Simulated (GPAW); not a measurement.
# Si K edge of the forms of CaSi2

Can the Si K edge tell the forms of CaSi2 apart?

Each spectrum comes from a core-hole supercell calculation (GPAW, LDA, excited-electron core hole (neutral cell), supercells with 6.7 to 6.9 Å between holes, Gaussian full width 0.9 eV up to 4 eV, rising linearly to 3.5 eV at 25 eV). Logs are left out.

**1. The absorbers**

| crystal | absorber's surroundings | own zero (eV) | rising edge (eV) | first and strongest maxima up to 24 eV above its own zero, eV (height) |
| --- | --- | --- | --- | --- |
| CaSi2 (P-3m1) | 3 Si at 2.45 Å and 3 Ca at 3.04 Å (distorted octahedral, site symmetry 3m) | 1828.6 | 1828.6 | 1.0 eV (1.70), 4.3 eV (1.30), 10.4 eV (1.06) and 19.3 eV (0.83) |
| CaSi2 (R-3m) | 3 Si at 2.41 Å (pyramidal, site symmetry 3m) | 1828.3 | 1828.5 | 1.9 eV (1.18), 4.3 eV (1.65), 9.7 eV (0.98) and 17.2 eV (0.92) |

Volume per atom: 22.25 Å³ (P-3m1) and 22.45 Å³ (R-3m).

The rising edge is the photon energy at which the scaled intensity first reaches 0.6 (total-energy differences, less 14.9 eV, the free-atom term for the hole's spin); it carries a common error. In the free atom LDA prices this hole about 8 eV below PBE, which is itself good to a few eV.

**2. The spectra**

Energy from 1828.3 eV, the lowest zero; each curve has a mean of 1 over its first 20 eV:

```csv
E (eV),CaSi2 P-3m1,CaSi2 R-3m
-2.00,0.00,0.00
-1.25,0.00,0.00
-0.50,0.03,0.09
0.25,0.60,0.66
1.00,1.63,0.86
1.75,1.61,1.17
2.50,0.95,1.10
3.25,0.94,1.14
4.00,1.22,1.59
4.75,1.29,1.57
5.50,1.21,1.44
6.25,1.13,1.34
7.00,1.11,1.22
7.75,1.09,0.99
8.50,1.09,0.92
9.25,1.04,0.96
10.00,1.01,0.97
10.75,1.06,0.89
11.50,0.98,0.79
12.25,0.85,0.75
13.00,0.79,0.80
13.75,0.79,0.89
14.50,0.80,0.89
15.25,0.79,0.84
16.00,0.77,0.85
16.75,0.74,0.91
17.50,0.75,0.91
18.25,0.78,0.84
19.00,0.82,0.77
19.75,0.83,0.75
20.50,0.82,0.76
21.25,0.80,0.78
22.00,0.78,0.79
22.75,0.76,0.78
23.50,0.72,0.77
24.25,0.68,0.77
25.00,0.65,0.79
25.75,0.63,0.81
26.50,0.65,0.81
27.25,0.68,0.76
28.00,0.72,0.71
```

**3. Reading**

After the best relative shift (up to 4 eV allowed) the shapes differ by 20 % r.m.s. (of the curve's own r.m.s. level). Between 0 and 20 eV on the axis shown, they part most near 1.0 eV, where CaSi2 (P-3m1) is higher by 0.8. The rising edges coincide within 0.3 eV. The computed edges of the forms differ. How much of a difference is left by the finite cells wasn't tested for these crystals. A K edge sees empty p states on the absorber.

 Lifetime broadening is put in by hand, and intensities beyond about 20 eV depend on it. Meshes are coarse enough for small ripples in CaSi2 (P-3m1) and CaSi2 (R-3m). The structures are entries of the Crystallography Open Database and the Materials Project (computed), used as given.

Wall times in the study that this comes from, which may hold more runs than are used here (GPAW, LDA, CaSi2, cutoff 430 eV), all on 4 MPI ranks of Arm Neoverse V2, shared host:

| run | atoms | k-mesh | spectrum's k-mesh | empty bands | core hole | wall time |
| --- | --- | --- | --- | --- | --- | --- |
| SCF | 3 | 8×8×8 | – | – | – | 20 s |
| SCF | 12 | 3×3×3 | – | – | – | 18 s |
| core-level spectrum | 12 | 3×3×3 | 4×4×4 | 163 | XCH | 3.3 min |
| SCF | 3 | 7×7×5 | – | – | – | 5.4 s |
| SCF | 18 | 3×3×2 | – | – | – | 48 s |
| core-level spectrum | 18 | 3×3×2 | 4×4×2 | 240 | XCH | 7.1 min |

[Logs are printed without paths, hosts, clocks, repeated set-up lines and the standing remarks that a program may print on its own settings, such as how far it seeks lower states.]

[Hosts, paths, dates, database ids (printed as entryN), source tags and the programs' standing remarks are cut or masked in the printed files.]
